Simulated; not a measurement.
## Cost against accuracy in the optics of CsPbCl3

How far do the settings move the optical read-outs of CsPbCl3?

Program: an electronic-structure code. Level of theory: DFT, PBE, plane-wave PAW, default files, scalar-relativistic, independent-particle optical response without local fields. Results are calculated unless marked as measured.

### Step 1. Starting point

It takes space group Pm-3m (No. 221, cubic). Conventional cell: a = 5.605 Å, b = 5.605 Å, c = 5.605 Å, α = 90.00°, β = 90.00°, γ = 90.00°. Nearest to Pb lie 6 Cl at 2.80 Å. Cs has 12 Cl at 3.96 Å nearest. Nearest to Cl lie 2 Pb at 2.80 Å and 4 Cs at 3.96 Å. Farther neighbours and most contacts between anions are not listed.

### Step 2. Spectrum

The spectrum is a sum over vertical transitions between filled and empty bands at the fixed density, so many empty bands are needed.

input.yaml

```yaml
crystal:
  lattice:
    - [5.605, 0.0, 0.0]
    - [0.0, 5.605, 0.0]
    - [0.0, 0.0, 5.605]
  atoms:
    - { symbol: Pb, position: [0.5, 0.5, 0.5] }
    - { symbol: Cs, position: [0.0, 0.0, 0.0] }
    - { symbol: Cl, position: [0.5, 0.0, 0.5] }
    - { symbol: Cl, position: [0.0, 0.5, 0.5] }
    - { symbol: Cl, position: [0.5, 0.5, 0.0] }
kpoints:
  mp_grid: { grid: [4, 4, 4] }
scf:
  occupations: { method: fixed }
hamiltonian:
  xc: pbe
  pseudopotentials: { kind: paw }
output:
  optics:
    e_range: [0, 20]
    de: 0.05
    sigma: 0.15
    nscf_kmesh: { grid: [4, 4, 4] }
    bands: { spectra_wanted_up_to: 20 }
```

The run is started by

```sh
$ dft run input.yaml --threads 4 --pin off --max-ram 8192MiB --backend cpu --events-out ev --progress --plain --runs-dir out
```

Numbers of over 12 decimals in the logs are rounded to 6 here.

Log:

```text
[...]
Crystal: 5 atoms, lattice volume = 176.087 Å³
Basis set: ecut = 420 eV, 3407 PW (Γ)
Bands: 27, of which v1, the nominal top of the filled ones, is band 22 counted from 1 (21 counted from 0)
[...]
Space group: Pm-3m (ITA 221), of the structure as read, at distance tolerance 5.6e-5 Å
k-points: 10 of 64
[...]
preconditioner: auto → Resta (q_TF=auto, 2.165 Å⁻¹)  ε∞=2.9  [insulator: Δε(μ)=1.936 eV  Ē_g=13.256 eV  n_scr=26 (ndim 8)  ℏωp=18.1 eV  f_vac=0.062  ε∞_Penn≈2.9]
[...]
SCF 1 converged in 8 iterations: F = -20823.254648 eV  dr2 = 4.04e-12
[...]
SCF converged after 8 iterations
Free energy (F): -20823.254648 eV
[...]
Fermi energy:    4.122120 eV
[...]
(head of the table of spectra)
# eps_inf(xx yy zz) = 4.298874 4.298874 4.298874
# eps_inf_bands = all
# eps_inf_summed_bands(xx yy zz) = 4.271918 4.271918 4.271918
# eps_inf_completed(xx yy zz) = 4.298874 4.298874 4.298874
# k_sum = mesh_cells
# eps2_relative_error = 0.0015
# eps_inf_relative_error = 0.0038
# f_sum_n_eff(xx yy zz) = 37.493466 37.493466 37.493466 of n_electrons = 44.000000
# f_sum_n_eff_momentum_only(xx yy zz) = 38.825704 38.825704 38.825704
# n_bands = 97
# n_bands_set_by = photon_energy
# valid_up_to_ev = 27.010985
# evaluated_top_ev = 50.150000
# all_electron_strengths = true
# band_completion = completed
# lanczos_steps = 7
# wanted_up_to_ev = 20.000000
# change_inside_cells = 0.0005 (estimated)
```

The job ended after 18 s (4 threads of Arm Neoverse V1, shared host; peak memory 1.1 GiB).

This step gave:

* electronic dielectric constant ε∞, mean over x, y and z (by symmetry where fewer were run): 4.299
* absorption onset, first axis (α over 10⁴ cm⁻¹, or the direct gap if that lies higher): 1.954 eV
* main peak of Im epsilon, first axis: 7.986 eV
* photocurrent from vertical transitions in a film 500 nm thick on a perfect mirror (two passes), AM1.5G, no front reflection, all carriers collected: 15.20 mA/cm²
* least direct gap on the mesh: 1.926 eV
* bands summed: 97
* spectra valid up to: 27.01 eV
* program's estimate of the k-sum error in Im epsilon: 0.15 %
* electrons in the f-sum: 37.49

The Im ε, any direction has structure finer than the step of the table below, so its rows give means over 0.5 eV, whole bins alone (the curve runs from 0 to 20 eV). Peaks (eV: height): 4.65: 3.58, 8.00: 3.88, 10.95: 3.67, 12.15: 2.42, 13.85: 3.47, 14.40: 3.76.

Im ε, any direction against photon energy; means over each step:

```tsv
photon energy (eV)	Im ε, any direction
1.0	0
1.5	0.00109
2.0	0.342
2.5	1.05
3.0	1.91
3.5	3.20
4.0	3.16
4.5	3.48
5.0	3.37
5.5	3.10
6.0	2.42
6.5	2.31
7.0	2.06
7.5	2.21
8.0	3.47
8.5	2.77
9.0	2.04
9.5	1.43
10.0	1.66
10.5	2.21
11.0	3.27
11.5	1.98
12.0	2.23
12.5	2.14
13.0	2.54
13.5	3.08
14.0	3.18
14.5	3.15
15.0	1.33
15.5	0.923
16.0	1.06
16.5	1.09
17.0	0.982
17.5	0.690
18.0	0.533
18.5	0.507
19.0	0.542
19.5	0.624
```

### Step 3. Spin-orbit coupling

Spin-orbit coupling splits p, d and f bands, most on heavy atoms, and doubles the states to solve for.

This step: DFT, PBE, plane-wave PAW, default files, with spin-orbit coupling, independent-particle optical response without local fields.

input.yaml, as its differences from that of step 2:

```diff
@@ -17,3 +17,6 @@
   xc: pbe
-  pseudopotentials: { kind: paw }
+  pseudopotentials: { kind: paw_fr }
+magnetization:
+  noncollinear: true
+  spin_orbit: true
 output:
```

Log:

```text
[...]
Crystal: 5 atoms, lattice volume = 176.087 Å³
Basis set: ecut = 420 eV, 3407 PW (Γ)
Bands: 54, of which v1, the nominal top of the filled ones, is band 44 counted from 1 (43 counted from 0)
[...]
k-points: 10 of 64
[...]
SCF 1 converged in 10 iterations: F = -20865.946326 eV  dr2 = 4.65e-12
[...]
SCF converged after 10 iterations
Magnetization: |M| = 0.0000 μB,  M = (+0.0000, +0.0000, +0.0000) μB
[...]
Free energy (F): -20865.946326 eV
[...]
Fermi energy:    4.144858 eV
[...]
(head of the table of spectra)
# eps_inf(xx yy zz) = 4.875653 4.875653 4.875653
# eps_inf_bands = all
# eps_inf_summed_bands(xx yy zz) = 4.848465 4.848465 4.848465
# eps_inf_completed(xx yy zz) = 4.875653 4.875653 4.875653
# k_sum = mesh_cells
# eps2_relative_error = 0.0014
# eps_inf_relative_error = 0.0039
# f_sum_n_eff(xx yy zz) = 37.446440 37.446440 37.446440 of n_electrons = 44.000000
# f_sum_n_eff_momentum_only(xx yy zz) = 38.842086 38.842086 38.842086
# n_bands = 194
# n_bands_set_by = photon_energy
# valid_up_to_ev = 27.023412
# evaluated_top_ev = 50.100000
# all_electron_strengths = true
# band_completion = completed
# lanczos_steps = 6
# wanted_up_to_ev = 20.000000
# change_inside_cells = 0.0005 (estimated)
```

The job ended after 3.5 min (4 threads; peak memory 3.1 GiB).

Numbers from this step:

| Item | Value |
| --- | --- |
| electronic dielectric constant ε∞, mean over x, y and z (by symmetry where fewer were run) | 4.876 |
| absorption onset, first axis (α over 10⁴ cm⁻¹, or the direct gap if that lies higher) | 0.9170 eV |
| main peak of Im epsilon, first axis | 4.183 eV |
| photocurrent from vertical transitions in a film 500 nm thick on a perfect mirror (two passes), AM1.5G, no front reflection, all carriers collected | 50.31 mA/cm² |
| least direct gap on the mesh | 0.6955 eV |
| bands summed | 194 |
| spectra valid up to | 27.02 eV |
| program's estimate of the k-sum error in Im epsilon | 0.14 % |
| electrons in the f-sum | 37.45 |

The Im ε has structure finer than the step of the table below, so its rows give means over 0.5 eV, whole bins alone (the curve runs from 0 to 20 eV). Peaks (eV: height): base run 4.65: 3.58, 8.00: 3.88, 10.95: 3.67, 12.15: 2.42, 13.85: 3.47, 14.40: 3.76; spin-orbit coupling 4.20: 4.14, 8.15: 3.84, 10.90: 3.31, 13.05: 3.49, 14.00: 3.12.

The runs together. The Im ε by photon energy; means over each step:

```tsv
photon energy (eV)	base run	spin-orbit coupling
0.5	0	0.0519
1.0	0	0.515
1.5	0.00109	0.753
2.0	0.342	1.16
2.5	1.05	2.18
3.0	1.91	2.42
3.5	3.20	2.93
4.0	3.16	3.94
4.5	3.48	3.38
5.0	3.37	2.30
5.5	3.10	2.10
6.0	2.42	2.24
6.5	2.31	2.16
7.0	2.06	2.25
7.5	2.21	2.31
8.0	3.47	3.26
8.5	2.77	2.87
9.0	2.04	2.06
9.5	1.43	1.52
10.0	1.66	1.72
10.5	2.21	2.32
11.0	3.27	3.03
11.5	1.98	1.99
12.0	2.23	2.31
12.5	2.14	2.37
13.0	2.54	3.19
13.5	3.08	2.59
14.0	3.18	2.88
14.5	3.15	1.76
15.0	1.33	1.55
15.5	0.923	1.73
16.0	1.06	1.23
16.5	1.09	0.967
17.0	0.982	1.02
17.5	0.690	0.764
18.0	0.533	0.565
18.5	0.507	0.570
19.0	0.542	0.570
19.5	0.624	0.498
```

ε∞ goes from 4.30 to 4.88, the least direct gap goes from 1.93 to 0.695 eV, the onset goes from 1.95 to 0.917 eV and the main peak, at 7.99 eV before, now lies at 4.18 eV (another peak of like height takes the lead), at 12 times the base run's time.

### Step 4. Summary of results

```json
{"electronic dielectric constant ε∞, mean over x, y and z (by symmetry where fewer were run) (independent particles)": "4.30", "absorption onset, first axis (α over 10⁴ cm⁻¹, or the direct gap if that lies higher)": "1.95 eV", "main peak of Im epsilon, first axis": "7.99 eV", "photocurrent from vertical transitions in a film 500 nm thick on a perfect mirror (two passes), AM1.5G, no front reflection, all carriers collected": "15.2 mA/cm²"}
```

ε∞ moves in “spin-orbit coupling” (+13 %). The absorption coefficient passes 10⁴ cm⁻¹ at 1.95 eV, inside the visible range. Excitons and phonon-assisted transitions are missing, and so are local fields; PBE gaps are as a rule too small, which pulls the onset down and ε∞ up, while the missing spin-orbit coupling works the other way with such heavy atoms. In the base run ε includes the program's bounded estimate of what the bands above those summed add. Spin-orbit coupling is left out of the base run although heavy atoms are present.

[Logs are printed without paths, hosts, clocks, repeated set-up lines and the standing remarks that a program may print on its own settings, such as how far it seeks lower states.]

[Hosts, paths, dates, database ids (printed as entryN), source tags and the programs' standing remarks are cut or masked in the printed files.]
